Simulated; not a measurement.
# Charge state +1 of Fe_Al in Al2O3 (R-3c), part 2 of 2

Wanted: the geometry of Fe_Al at charge +1 in Al2O3 (R-3c), and the states that it brings. We take a cell of 80 host atoms with 1 Al taken out and 1 Fe put in.

Plane-wave PAW DFT, PBEsol; relaxation and single points of a defect supercell at fixed charge in a uniform background.

So far: Set-up; Relaxation, PBEsol.

### Step 3. Levels and charges at this geometry

Level of this step: plane-wave PAW DFT, PBEsol; single point of a charged defect supercell on the structure relaxed with PBEsol; PAW set soft_1.

The relaxed structure is kept and the sampling changed to a 2×2×2 shifted mesh. This run also reports how far each state near the gap is spread.

The sampling is now a 2×2×2 shifted mesh.

The input, qp1.point/input.yaml:

```yaml
crystal:
  checkpoint: "../qp1.relax_smeared.run"
  host: checkpoint
total_charge: 1
basis:
  ecutwfc: 420
  xc_grid: 2
hamiltonian:
  xc: pbesol
  pseudopotentials: { kind: paw, paw: { folder: soft_1 }, xc_functional: pbe }
kpoints:
  mp_grid: { grid: [2, 2, 2], shift: [0.5, 0.5, 0.5] }
scf:
  occupations: { method: fermi_dirac, width: 0.01 }
  max_iter: 80
output:
  forces: true
  eigenvalues: true
  charged_corrections:
    epsilon: [3.29, 3.29, 3.26]
    static_epsilon: [9.66, 9.66, 11.75]
    defect_position: [0.426023, 0.426023, 0.426023]
  eigenstates: { localisation: true }
  populations: true
  band_densities: [{ bands: [v1, v1] }, { bands: [c1, c1] }]
  write_density: true
  write_potential: true
  volumetric_format: npy
  elf: true
checkpoint:
  read: "../qp1.relax_smeared.run"
  write: "../qp1.point.run"
  compress: false
  write_wavefunctions: false
  write_every: 100000
```

Run with:

```bash
$ dft run input.yaml --threads 4 --pin off --max-ram 15073MiB --backend cpu --events-out ev --progress --plain --runs-dir out
```

Numbers of over 12 decimals in the logs are rounded to 6 here.

What it wrote:

```text
[...]
crystal.checkpoint: the structure is that of <dir>, a `relax` run, at its step 5: its result, under pbesol at a charge of 1 e; 80 atoms read, 0 with a starting moment; crystal.structure_sha256 for this input is
[...]
Crystal: 80 atoms, lattice volume = 684.717 Å³
Basis set: ecut = 420 eV, 13355 PW (Γ), exchange–correlation on 144×144×144 points (8 copies of the dense FFT grid, shifted against one another)
Bands: 278, of which v1, the nominal top of the filled ones, is band 198 counted from 1 (197 counted from 0)
Symmetry: 1 space group operations
[...]
k-points: 4 of 8 (time reversal used)
[...]
Stability of the state it starts from, as read at its close in the unpolarized treatment: not read negative (Ritz values of 1 − χ₀K, real part plus size of imaginary part, from 1.3 to 1.4, by its mixing steps under no symmetry)
[...]
iter 1 solved again at ethr=1.89e-5 eV; its pass at ethr=3.10e-3 eV (dr2=7.47e-2 eV) is discarded
[...]
SCF iter  25: F=-47758.933699 eV  HF=-47758.933699 eV  |F-HF|=6.75e-8  |Δ(HF+E_count)|=   2.78e-8  Δρ=3.21e-6  dr2=9.44e-8  ethr=2.53e-11  ⟨swp⟩=10.2  Hψ=6967  notcnv=0
SCF 1 converged in 25 iterations: F = -47758.933699 eV  dr2 = 9.44e-8
[...]
SCF converged after 25 iterations
Free energy (F): -47758.933699 eV
[...]
Internal energy: -47758.900443 eV  (E = F + TS)
E sigma→0 (E₀):  -47758.917071 eV
Entropy (-TS):   -0.033256 eV (-0.416 meV/atom)
Fermi energy:    8.524640 eV
[...]
--- Forces (eV/Å), atoms counted from 1 ---
  atom   1  Al     0.00049783    -0.00113951     0.00962825
  atom   2  Fe     0.00237958     0.00066525    -0.03417018
  [... 15 atoms left out ...]
  atom  18  O     -0.00326738     0.00161028    -0.00431774
  [... 1 atom left out ...]
  atom  20  O      0.00318378     0.00243281     0.03245886
  [... 4 atoms left out ...]
  atom  25  O      0.00356134     0.00098817    -0.00667866
  atom  26  O      0.00014034    -0.00448927     0.03372643
  [... 6 atoms left out ...]
  atom  33  Al     0.00636279     0.00877761     0.02427142
  [... 13 atoms left out ...]
  atom  47  O     -0.00166214    -0.00326620    -0.00326606
  [... 1 atom left out ...]
  atom  49  O     -0.00709295     0.00399712     0.03254362
  [... 13 atoms left out ...]
  atom  63  Al     0.00341571    -0.00679441     0.02332189
  [... 17 atoms left out ...]
  max |Σ_I F_I| component: 1.63e-5 eV/Å
[...]
F Makov-Payne    = n/a  (the rows are of the electrons' constant alone; dft place-levels tells what screens the charge)
[...]
--- Band table (eV) ---
[...]
[... further k-points left out ...]
--- Löwdin populations: 80 sites ---
  site symbol       q [e]
     0     Al      1.7570
     1     Fe     14.6856
  [... 15 atoms left out ...]
    17      O      6.6980
  [... 1 atom left out ...]
    19      O      6.6619
  [... 4 atoms left out ...]
    24      O      6.6979
    25      O      6.6619
  [... 6 atoms left out ...]
    32     Al      1.7560
  [... 13 atoms left out ...]
    46      O      6.6981
  [... 1 atom left out ...]
    48      O      6.6623
  [... 13 atoms left out ...]
    62     Al      1.7560
  [... 17 atoms left out ...]
  spilling = 0.007551 (of n_electrons = 396.000000)
--- Band densities, each state counted as filled ---
  window                                       electrons  max residual (eV)  cut levels
  bands: [v1, v1]                               2.000000             1.3e-9           0
  bands: [c1, c1]                               2.000000             5.4e-9           0
```

Wall time 1.8 min (4 threads of Arm Neoverse V1, shared host); peak memory 3.7 GiB; 6.5 min of CPU time.

Under PBEsol at a 2×2×2 shifted mesh the largest force component on this structure is 0.03 eV/Å.

From eigenstates.tsv, first k-point; energies on the run's zero. The participation number counts the atoms that a state is spread over, of 80; bands count from 0.

| spin | band | energy (eV) | occupation | participation | largest share on | share |
| --- | --- | --- | --- | --- | --- | --- |
| both | 193 | 7.405 | 2.00 | 31.9 | O46 | 0.05 |
| both | 194 | 7.555 | 2.00 | 48.5 | O69 | 0.03 |
| both | 195 | 7.571 | 2.00 | 48.3 | O55 | 0.03 |
| both | 196 | 8.506 | 1.74 | 2.2 | Fe2 | 0.67 |
| both | 197 | 8.509 | 1.65 | 2.1 | Fe2 | 0.68 |
| both | 198 | 8.523 | 1.09 | 2.1 | Fe2 | 0.68 |
| both | 199 | 10.797 | 0.00 | 2.6 | Fe2 | 0.60 |
| both | 200 | 10.809 | 0.00 | 2.6 | Fe2 | 0.60 |
| both | 201 | 14.006 | 0.00 | 79.3 | Al1 | 0.01 |
| both | 202 | 15.483 | 0.00 | 78.6 | O29 | 0.01 |
| both | 203 | 16.551 | 0.00 | 77.3 | Al1 | 0.02 |

Valence electrons by atom (Löwdin), nearest atoms first, with the excess over far atoms of the same element, which can also hold differences between inequivalent host sites (the log counts sites from 0):

| atom | distance from the centre (Å) | electrons | excess |
| --- | --- | --- | --- |
| Fe2 | 0.08 | 14.686 | - |
| O26 | 1.82 | 6.662 | -0.107 |
| O49 | 1.82 | 6.662 | -0.106 |
| O20 | 1.82 | 6.662 | -0.107 |
| O47 | 1.97 | 6.698 | -0.071 |
| O25 | 1.97 | 6.698 | -0.071 |
| O18 | 1.97 | 6.698 | -0.071 |
| Al1 | 2.71 | 1.757 | 0.019 |

Valence density in the ac plane at fractional y = 0.426, through the centre, with atoms of Fe and O and Al within 0.45 Å of it. It is the smooth field of the valence electrons, not physical close to the nuclei.

Ten steps, logarithmic in the rise over the least value, from '0' (0 e/Å³) to '9' (26 e/Å³), each cell a mean:
```
00000111110000000000111100000
01000122210000010000122210000
00000012221000000000122211000
00000011221111000000012211111
11000000111112210000001111122
32100011100123431000111101134
54210123321124553100233210135
55310134542112454210245531013
33321024664100233210135652101
01110012454200011110013443100
00000001233210000000001232100
00000000123321000000000011100
00000111126875100000111100000
01000122225998411000122210000
00000012222688621000122211000
00000011211245421000012211111
11000001111122210000001111122
32100011100123431000111101134
54210123321124553100233210135
55310134542112454210245531013
33321024653100233210135642101
01110012454200011110013443100
00000000123210000000001232100
00000000011110000000000011100
```
Columns run along a (10.3 Å), rows up along c (10.3 Å). Atoms in or near the plane, at fractional coordinates: Fe at (0.42, 0.42), O at (0.03, 0.22), O at (0.28, 0.12), Al at (0.43, 0.93), O at (0.03, 0.72), O at (0.28, 0.62), Al at (0.93, 0.43), O at (0.53, 0.22), O at (0.78, 0.13), Al at (0.93, 0.93), O at (0.53, 0.72), O at (0.78, 0.63).

Electrostatic potential energy in the ac plane at fractional y = 0.426, through the centre, with atoms of Fe and O and Al within 0.45 Å of it. With pseudopotentials it is smooth inside the atoms' cores, unlike the true potential.

Ten even steps from '0' (-26 eV) to '9' (14 eV), each cell a mean:
```
89999999865775699999999756865
58999988875899579999988866997
57999987887578658999887886687
57899876678765558999866788655
78999875568887778999865578887
58999987557885479999976567874
03899987677884016999976678871
11589972148998303789951268996
86788984005999966888971028999
99988898413899999888997327999
99999999876899999999999867899
99999999862258999999998755568
89999999840002799999999756865
58999988861000279999988866997
57999887885100058999887886687
57899876788631158999866788655
78999875568886678999865578887
58999986557885479999976557874
03899986667884016999976677871
11589972148998303789951268996
86788984005999966888971028999
99988898524899999888997327999
99999999877789999999999867899
99999999865557999999998755568
```
Columns run along a (10.3 Å; values clipped at the 3rd and 97th percentile), rows up along c (10.3 Å). Atoms in or near the plane, at fractional coordinates: Fe at (0.42, 0.42), O at (0.03, 0.22), O at (0.28, 0.12), Al at (0.43, 0.93), O at (0.03, 0.72), O at (0.28, 0.62), Al at (0.93, 0.43), O at (0.53, 0.22), O at (0.78, 0.13), Al at (0.93, 0.93), O at (0.53, 0.72), O at (0.78, 0.63).

ELF in the ac plane at fractional y = 0.426, through the centre, with atoms of Fe and O and Al within 0.45 Å of it. It is the smooth field of the valence electrons, not physical close to the nuclei.

Ten even steps from '_' (0.01) to '@' (0.86), each cell a mean:
```
::::..__..==++==--..________..--::____::++++==::________..
::--::..__==##%%**==..______..----::__::**%%##++--________
__::::..__::**%%%%**--..______..::::....==##%%##==::______
..__....____::**%%**::..::--..__....____..==####==....::::
++::________..::----..::==####--..______....::--::..--**##
%%**::____::====--....--##%%@@%%==..__..--++==::....++%%@@
%%@@##::__==##@@%%**::::##@@%%%%%%==__::##@@@@%%==..==%%@@
@@@@@@++..==%%@@@@@@**::--##@@@@@@##::..##@@@@@@%%==..++@@
%%@@@@##::::**@@%%%%@@++..::##@@@@%%==..==%%%%%%@@##::..==
::++**++::__::**%%%%@@##::__..==**++--....==%%@@@@@@++..__
____....______..--++**++::________....____..--**@@@@**::__
..______..::::......::::....__________..::......--++==..__
::::..__..==**==::::==**++--......____--++++--::________..
::--::..__==####++::--##@@##::..::..__::**%%##++--________
__::::..__::**%%%%==..==####++::........==%%%%##==..______
..__....____::**##++::..::::::::..______..==####==....--::
++::________....--::....--==--....______....::--::..--**##
%%**::____::==++--....--##%%%%##--____..--++==::__::++%%@@
%%@@##::__==%%@@@@**::::##@@%%%%%%==__::##@@@@%%==..==%%@@
@@@@@@++..==%%@@@@@@**::--##@@@@@@##::::##@@@@@@%%==..++@@
%%@@@@##::::**@@%%%%%%++..::##%%@@%%==..==%%%%%%@@##::..++
--++**++::__::**%%@@@@##--__..--++++--....==%%@@@@%%++..__
____....______..==%%@@%%==________..______..--**%%@@**::__
..______..::::....::==++::....________..::......--++==....
```
Columns run along a (10.3 Å), rows up along c (10.3 Å). Atoms in or near the plane, at fractional coordinates: Fe at (0.42, 0.42), O at (0.03, 0.22), O at (0.28, 0.12), Al at (0.43, 0.93), O at (0.03, 0.72), O at (0.28, 0.62), Al at (0.93, 0.43), O at (0.53, 0.22), O at (0.78, 0.13), Al at (0.93, 0.93), O at (0.53, 0.72), O at (0.78, 0.63).

### Step 4. Summary of results

```
charge                                                                 : +1
total moment                                                           : none, the run has no spin polarisation
energy over the lowest state of this charge, uncorrected               : 0.78 eV
energy gained in the first finished relaxation of this state as set up : 2.27 eV, from the randomly displaced start
largest displacement from the ideal sites                              : 0.08 Å
neighbours of Fe2                                                      : O 1.86, O 1.86, O 1.86, O 1.92, O 1.92, O 1.92 Å
correction by place-levels, image charge and alignment (PBEsol)        : 0.33 eV
move of Fe2 off its site                                               : 0.08 Å
states at the filling edge                                             : filled in part
```

What this shows: At charge +1 the cell relaxes by 2.27 eV from its start (a figure that depends in part on that start) in its first finished relaxation; after the last one (PBEsol) atoms stand up to 0.08 Å from the ideal sites. place-levels (PBEsol) holds charge +1 at 2 μB (lowest), 4 μB (0.46 eV over the lowest) and 0 μB (0.77 eV over the lowest), and puts (+1/0) at 1.63 eV above the valence top, with a gap of 6.04 eV. Another run of this charge, with another spin or start, lies 0.78 eV lower under PBEsol at a 2×2×2 shifted mesh, so this is not the ground state. The energy fell by 2.270 eV from the randomly displaced start; against the sites as typed, Fe2 ends farthest off, by 0.08 Å, once the mean shift is taken out. Under PBEsol at a 2×2×2 shifted mesh, some levels at the filling edge are filled in part, under a smearing of 0.01 eV. Fixed occupations did not converge here, and a width of 0.01 eV did. Keep in mind: PBEsol makes the gap too small and tends to spread out bound carriers.

[Logs are printed without paths, hosts, clocks, repeated set-up lines and the standing remarks that a program may print on its own settings, such as how far it seeks lower states.]

[Hosts, paths, dates, database ids (printed as entryN), source tags and the programs' standing remarks are cut or masked in the printed files.]

[A defect's name tells the site on which it was built; relaxed atoms can leave that site.]

[For some hosts the program warned that the k-mesh of the response run may be too coarse for force constants and the static dielectric constant; such warnings are not shown here.]
